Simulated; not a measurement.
## Charge state +1 of Mg_Ga in GaN (F-43m)

One charge state (+1) of a substitutional impurity in GaN (F-43m), run in a cell of 54 host atoms with 1 Ga taken out and 1 Mg put in.

Main program and level: unnamed code; plane-wave PAW DFT, r2SCAN and HSE06; relaxation and single points of a defect supercell at fixed charge in a uniform background.

## 1. Starting point

The cell holds 54 atoms: 26 Ga, 27 N and 1 Mg. Its edges and angles: a = 9.542 Å, b = 9.542 Å, c = 9.542 Å, α = 60.0°, β = 60.0°, γ = 60.0°. It derives from GaN (space group F-43m). Nearest the centre at fractional (0.333, 0.667, 0.667): Mg35 at 0.00 Å, N36 at 1.95 Å, N34 at 1.95 Å, N30 at 1.95 Å, N18 at 1.95 Å, Ga5 at 3.18 Å, Ga13 at 3.18 Å, Ga17 at 3.18 Å. The cell carries charge +1.

Coordinates:

```xyz
54
Lattice="0.0000 6.7473 6.7473 6.7473 0.0000 6.7473 6.7473 6.7473 0.0000" Properties=species:S:1:pos:R:3 pbc="T T T"
Ga    0.0000    0.0000    0.0000
N     1.1245    1.1245    1.1245
Ga    2.2491    2.2491    0.0000
N     3.3736    3.3736    1.1245
Ga    4.4982    4.4982    0.0000
N     5.6227    5.6227    1.1245
Ga    2.2491    0.0000    2.2491
N     3.3736    1.1245    3.3736
Ga    4.4981    2.2491    2.2491
N     5.6228    3.3736    3.3736
Ga    6.7473    4.4982    2.2491
N     7.8719    5.6227    3.3736
Ga    4.4982    0.0000    4.4982
N     5.6227    1.1245    5.6227
Ga    6.7473    2.2491    4.4982
N     7.8719    3.3736    5.6227
Ga    8.9964    4.4982    4.4982
N    10.1209    5.6227    5.6227
Ga    0.0000    2.2491    2.2491
N     1.1245    3.3736    3.3736
Ga    2.2491    4.4981    2.2491
N     3.3736    5.6228    3.3736
Ga    4.4982    6.7473    2.2491
N     5.6227    7.8719    3.3736
Ga    2.2491    2.2491    4.4981
N     3.3736    3.3736    5.6228
Ga    4.4981    4.4981    4.4981
N     5.6228    5.6228    5.6228
Ga    6.7473    6.7473    4.4981
N     7.8719    7.8719    5.6228
Ga    4.4982    2.2491    6.7473
N     5.6227    3.3736    7.8719
Ga    6.7473    4.4981    6.7473
N     7.8719    5.6228    7.8719
Mg    8.9964    6.7473    6.7473
N    10.1209    7.8719    7.8719
Ga    0.0000    4.4982    4.4982
N     1.1245    5.6227    5.6227
Ga    2.2491    6.7473    4.4982
N     3.3736    7.8719    5.6227
Ga    4.4982    8.9964    4.4982
N     5.6227   10.1209    5.6227
Ga    2.2491    4.4982    6.7473
N     3.3736    5.6227    7.8719
Ga    4.4981    6.7473    6.7473
N     5.6228    7.8719    7.8719
Ga    6.7473    8.9964    6.7473
N     7.8719   10.1209    7.8719
Ga    4.4982    4.4982    8.9964
N     5.6227    5.6227   10.1209
Ga    6.7473    6.7473    8.9964
N     7.8719    7.8719   10.1209
Ga    8.9964    8.9964    8.9964
N    10.1209   10.1209   10.1209
```

The host's dielectric constants go in as inputs: 6.00 for the electrons alone, 10.56 with the ions, computed on the host (DFPT, PBEsol).

The cell's shortest repeat is 9.5 Å.

## 2. Relaxing the atoms, r2SCAN

Each atom starts 0.05 Å or so off its site in a random direction: a symmetric start keeps its symmetry, and would miss off-centre moves and Jahn–Teller distortions. Forces are taken on a 2×2×2 shifted mesh. The cell holds 1 electron fewer than the neutral one, with a uniform background that keeps it neutral on the whole.

A first try with fixed occupations did not converge (99 cycles in all, 7.1 s). This run has a Fermi–Dirac width of 0.01 eV.

qp1.relax_smeared/input.yaml

```yaml
crystal:
  lattice:
    - [0.0, 2.24909695, 2.24909695]
    - [2.24909695, 0.0, 2.24909695]
    - [2.24909695, 2.24909695, 0.0]
  atoms:
    - { symbol: Ga, position: [0.0, 0.0, 0.0] }
    - { symbol: "N", position: [0.25, 0.25, 0.25] }
  supercell: [3, 3, 3]
  defects: [{ substitution: { at: 34, symbol: Mg } }]
total_charge: 1
basis:
  ecutwfc: 500
  xc_grid: 2
hamiltonian:
  xc: r2scan
  pseudopotentials: { kind: paw, paw: { folder: soft_1 } }
kpoints:
  mp_grid: { grid: [2, 2, 2], shift: [0.5, 0.5, 0.5] }
scf:
  occupations: { method: fermi_dirac, width: 0.01 }
  max_iter: 80
output:
  forces: true
  charged_corrections:
    epsilon: 6.0
    static_epsilon: 10.56
    defect_position: [0.333333, 0.666667, 0.666667]
relax:
  f_tol: 0.02
  max_steps: 60
  random_displacement: { amplitude: 0.05, seed: 9602 }
checkpoint:
  write: "../qp1.relax_smeared.run"
  compress: false
  write_wavefunctions: true
  write_every: 100000
```

Started as:

```console
$ dft run input.yaml --threads 32 --pin off --max-ram 84787MiB --backend cuda --events-out ev --progress --plain --runs-dir out --max-vram 78GiB
```

Numbers of over 12 decimals in the logs are rounded to 6 here.

The log of the run:

```text
[... repeated set-up lines and file paths are left out, and long positions are rounded to six places ...]
Engine: dft, aarch64-unknown-linux-gnu
Pseudopotentials: kind: paw
Pseudopotential: Ga, paw, valence charge 13, recommended cutoff 500 eV (meta_gga), soft_1/Ga.paw
Pseudopotential: N, paw, valence charge 5, recommended cutoff 500 eV (meta_gga), soft_1/N.paw
Pseudopotential: Mg, paw, valence charge 10, recommended cutoff 500 eV (meta_gga), soft_1/Mg.paw
Functional definition: r2SCAN
  parameter k0 = 0.174
  parameter k1 = 0.065
  parameter a1 = 4.9479
  exchange = r2scan_x(k0 = k0, k1 = k1, a1 = a1)
  correlation = r2scan_c
[...]
Crystal: 54 atoms, lattice volume = 614.353 Å³
Basis set: ecut = 500 eV, 15593 PW (Γ), exchange–correlation on 144×144×144 points (8 copies of the dense FFT grid, shifted against one another)
Bands: 295, of which v1, the nominal top of the filled ones, is band 241 counted from 1 (240 counted from 0)
Symmetry: 1 space group operations
k-points: 4 of 8 (time reversal used)
Non-local potential: Ga, projectors of the file, l = 0: 2, l = 1: 2, l = 2: 3, l = 3: 1
Non-local potential: N, projectors of the file, l = 0: 2, l = 1: 2, l = 2: 1
Non-local potential: Mg, projectors of the file, l = 0: 3, l = 1: 2, l = 2: 1
PAW form: soft (Blöchl's): semilocal exchange-correlation on the pseudo side does not see the compensation charge
PAW frozen core: Ga, regenerated for the run's functional (the file was generated under x = pbe(κ = 0.804, μ = 0.219515), c = pbe(β = 0.066725))
PAW frozen core: N, regenerated for the run's functional (the file was generated under x = pbe(κ = 0.804, μ = 0.219515), c = pbe(β = 0.066725))
PAW frozen core: Mg, regenerated for the run's functional (the file was generated under x = pbe(κ = 0.804, μ = 0.219515), c = pbe(β = 0.066725))
PAW one-centre angular grid: Ga, 590 points (default); XC on 160 Gauss nodes
PAW one-centre angular grid: N, 302 points (default); XC on 160 Gauss nodes
PAW one-centre angular grid: Mg, 302 points (default); XC on 224 Gauss nodes
Initial density: superposition of atomic densities (chi_scale 0.1, normalization cell, long waves kept (reshape's long-wave potential 0.07 eV rms))
Initial wavefunctions: pseudopotential atomic-orbital guess
[...]
Functional: x = r2scan, c = r2scan; τ floored in thin density (d = 2e-4 eV/Å³)
SCF iter   1: F=—  HF=-110919.439520 eV  |Δ(HF+E_count)|=         —  Δρ=1.20e-1  dr2=6.94e1  dr2_τ=7.32e0  Hψ=3811
preconditioner: auto → Kerker (q_TF=auto, 2.620 Å⁻¹)  [metal: Δε(μ)=0.016 eV  Ē_g=17.840 eV  σ=0.010 eV  W_gap=0.35  n_scr=168 (ndim 8)  ℏωp=32.6 eV  f_vac=0.000  D(μ)=28.62/eV (n_scr^D=258)]
SCF iter   2: F=—  HF=-110905.084216 eV  |Δ(HF+E_count)|=    1.44e1  Δρ=5.84e-2  dr2=1.54e1  dr2_τ=6.78e-1  Hψ=2330
[...]
SCF iter  12: F=-110904.769497 eV  HF=-110904.769501 eV  |Δ(HF+E_count)|=   2.55e-6  Δρ=2.15e-5  dr2=5.56e-6  dr2_τ=2.93e-7  Hψ=3734
SCF 1 converged in 12 iterations: F = -110904.769497 eV  dr2 = 5.56e-6
  greatest PAW one-centre occupation: 1.000 electrons in one spin orbital (limit 2), on the Mg atom at site 34 (counted from 0), in its partial waves of l = 0
relax step   1: F+E_penalty+E_count = -110904.76949700 eV  Δ(F+E_penalty+E_count) = +0.000e0 eV  max|allowed force component| = 1.625e0 eV/Å  Δτ_max = 0.0000 Å  (12 SCF iters, dr2 threshold 1.00e-5 eV, accepted)
[... the SCF cycles and remarks between the steps are left out from here to the last step ...]
relax step   2: F+E_penalty+E_count = -110905.79352135 eV  Δ(F+E_penalty+E_count) = -1.024e0 eV  max|allowed force component| = 8.757e-1 eV/Å  Δτ_max = 0.0649 Å  (8 SCF iters, dr2 threshold 1.00e-4 eV, accepted)
relax step   3: F+E_penalty+E_count = -110906.12801094 eV  Δ(F+E_penalty+E_count) = -3.345e-1 eV  max|allowed force component| = 7.835e-2 eV/Å  Δτ_max = 0.0571 Å  (7 SCF iters, dr2 threshold 4.79e-5 eV, accepted)
[...]
SCF iter   1: F=—  HF=-110906.127119 eV  |Δ(HF+E_count)|=         —  Δρ=7.81e-4  dr2=3.44e-3  dr2_τ=2.46e-3  Hψ=3282
[...]
SCF iter   8: F=-110906.129501 eV  HF=-110906.129501 eV  |Δ(HF+E_count)|=   1.72e-8  Δρ=1.67e-6  dr2=1.97e-8  dr2_τ=1.71e-9  Hψ=3128
SCF 4 converged in 8 iterations: F = -110906.129501 eV  dr2 = 1.97e-8
relax step   4: F+E_penalty+E_count = -110906.12950114 eV  Δ(F+E_penalty+E_count) = -1.490e-3 eV  max|allowed force component| = 1.778e-2 eV/Å  Δτ_max = 0.0061 Å  (8 SCF iters, accepted)
[...]
NSCF: frozen V_eff on 4 k-points
the band table was solved once a step of the walk had ended and its energy, with any forces and stress, was formed, with the checks that follow a solve (4791 applications of the Hamiltonian). They found nothing against the state; [...]
[...]
iter 1 solved again at ethr=4.22e-12 eV; its pass at ethr=3.10e-3 eV (dr2=2.03e-8 eV) is discarded
SCF iter   1: F=—  HF=-110906.129501 eV  |Δ(HF+E_count)|=         —  Δρ=1.67e-6  dr2=1.97e-8  dr2_τ=1.71e-9  Hψ=4250
[...]
SCF iter   2: F=-110906.129501 eV  HF=-110906.129501 eV  |Δ(HF+E_count)|=   9.14e-9  Δρ=1.19e-6  dr2=1.06e-8  dr2_τ=8.87e-10  Hψ=2716
SCF 5 converged in 2 iterations: F = -110906.129501 eV  dr2 = 1.06e-8
[...]
NSCF: frozen V_eff on 4 k-points
the band table was solved once a step of the walk had ended and its energy, with any forces and stress, was formed, with the checks that follow a solve (3947 applications of the Hamiltonian). They found nothing against the state; [...]
SCF converged after 2 iterations
Free energy (F): -110906.129501 eV
Harris-Foulkes:  -110906.129501 eV  (|F-HF|=4.07e-10)
Internal energy: -110906.119915 eV  (E = F + TS)
E sigma→0 (E₀):  -110906.124708 eV
Entropy (-TS):   -0.009586 eV (-0.178 meV/atom)
Fermi energy:    9.094097 eV
--- Per-component energies (eV) ---
  E_band       = -756.090725
  E_kinetic    = 6435.414775
  E_local      = -38620.816387  (includes V_loc(G=0)·N_el)
  E_nonlocal   = -1149.988089
  E_hartree    = 23972.521307
  E_xc         = -3086.107532
  E_vxc        = -3746.301437  (∫ρ·V_xc dr)
  E_paw        = -56104.939315  (= ΣΔE_a)
  E_vpaw       = -11824.780796  (= ΣTr[D̂ρ^β])
  E_aug_tail   = 0.000457  (compensation charges beyond the density's cutoff)
  E_vtau       = 205.337863  (kinetic-family band-sum trace: ∫τ·v_τ [+ j·A + Jᵃ·Aᵃ] dr)
  E_ewald      = -42334.400973
  E_core_change = -17.804157  (= ΣΔE_core)
  E_smearing   = -0.009586  (= −TS)
  E_closure    = 0.000000  (closes the sum)
  E_deformation_potential = 17.990634  (in the stress; not in F)
  Σ components = -110906.129501   (vs F -110906.129501, Δ=0.00e0)
--- Forces (eV/Å), atoms counted from 1 ---
  atom   1  Ga    -0.00346692     0.00307339    -0.00100923
  atom   2  N     -0.00257627    -0.00265005     0.00326438
  [... 2 atoms left out ...]
  atom   5  Ga    -0.00259351     0.00437206     0.00468354
  [... 1 atom left out ...]
  [... 48 more lines of this table ...]
  max |Σ_I F_I| component: 9.35e-3 eV/Å
--- Charged-cell corrections in eV (Makov–Payne, q = +1.000 e, ε = 10.560) ---
  F (periodic)     = -110906.129501  (uncorrected; the corrections below are reported, never added to it)
  E_corr1          = +0.231646  (monopole, q²α_M/2εL)
  F Makov-Payne    = -110905.897855  (F + E_corr1; no measured alignment; for a localised charge, not one spread in a band: unchecked)
  no potential alignment in this run, which stands beside a crystal: run the host's input off dft write-host-input, and read the two finished runs by dft place-levels (neither reads a slab, a wire or a sheet, whose cell leaves a vacuum)
--- Band table (eV) ---
  k-point 0: bands = ["-66.1058", "-31.2298", "-31.2291", "-31.2137", "-7.3770", "-6.9103", "-6.7233", "-6.7228", "-6.7133", "-6.6093", [... rest cut ...]
  k-point 1: bands = ["-66.1058", "-31.2298", "-31.2291", "-31.2137", "-7.1978", "-7.0329", "-6.8937", "-6.7937", "-6.7542", "-6.6160", [... rest cut ...]
--- Relaxed structure (4 steps of the walk, 4 accepted, 0 SCFs on fresh bases) ---
  F+E_penalty+E_count = -110906.12950114 eV   max|allowed force component| = 1.778e-2 eV/Å
  atoms:
    - { symbol: Ga, position: [-0.001193, 0.000254, 0.001012] }
    - { symbol: N, position: [0.081802, 0.083580, 0.084432] }
    [... 2 atoms left out ...]
    - { symbol: Ga, position: [-0.001431, -0.000164, 0.668305] }
    [... 1 atom left out ...]
  [... 48 more lines of this table ...]
```

The job ended after 6.5 s (1 × NVIDIA GB200 with 32 threads of Arm Neoverse V2, shared host; peak memory 2.4 GiB; 24 s of CPU time).

The steps of the relaxation:

```
step  energy less that of the first step (eV)  largest force component (eV/Å)
   1                                   0.0000                          1.6246
   2                                  -1.0240                          0.8757
   3                                  -1.3585                          0.0783
   4                                  -1.3600                          0.0178
```

The atoms that moved most (Å, from the sites as typed, ahead of the random displacement, the mean shift of all atoms taken out):

| atom | dx | dy | dz | length |
| --- | --- | --- | --- | --- |
| N18 | 0.050 | -0.056 | -0.056 | 0.094 |
| N34 | -0.056 | -0.056 | 0.049 | 0.093 |
| N30 | -0.055 | 0.049 | -0.055 | 0.092 |
| N36 | 0.039 | 0.039 | 0.039 | 0.068 |
| Ga31 | -0.004 | -0.004 | 0.015 | 0.016 |
| Ga53 | 0.015 | -0.004 | -0.004 | 0.016 |
| Ga23 | -0.004 | 0.015 | -0.003 | 0.016 |
| Ga29 | 0.001 | 0.008 | 0.001 | 0.009 |

The largest force component ends at 0.0178 eV/Å, within the tolerance of 0.02 eV/Å. The energy fell by 1.36 eV, counted from the randomly displaced start.

Neighbours of Mg35 at the end:

| atom | distance (Å) |
| --- | --- |
| N36 | 2.014 |
| N18 | 2.040 |
| N30 | 2.042 |
| N34 | 2.042 |
| Ga23 | 3.173 |
| Ga31 | 3.173 |
| Ga5 | 3.175 |
| Ga53 | 3.175 |
| Ga13 | 3.176 |
| Ga21 | 3.176 |
| Ga25 | 3.178 |
| Ga51 | 3.178 |
| Ga47 | 3.179 |
| Ga17 | 3.179 |
| Ga33 | 3.181 |
| Ga29 | 3.182 |

(Part 1 of 2 ends here.)

[Logs are printed without paths, hosts, clocks, repeated set-up lines and the standing remarks that a program may print on its own settings, such as how far it seeks lower states.]

[Hosts, paths, dates, database ids (printed as entryN), source tags and the programs' standing remarks are cut or masked in the printed files.]

[A defect's name tells the site on which it was built; relaxed atoms can leave that site.]

[For some hosts the program warned that the k-mesh of the response run may be too coarse for force constants and the static dielectric constant; such warnings are not shown here.]
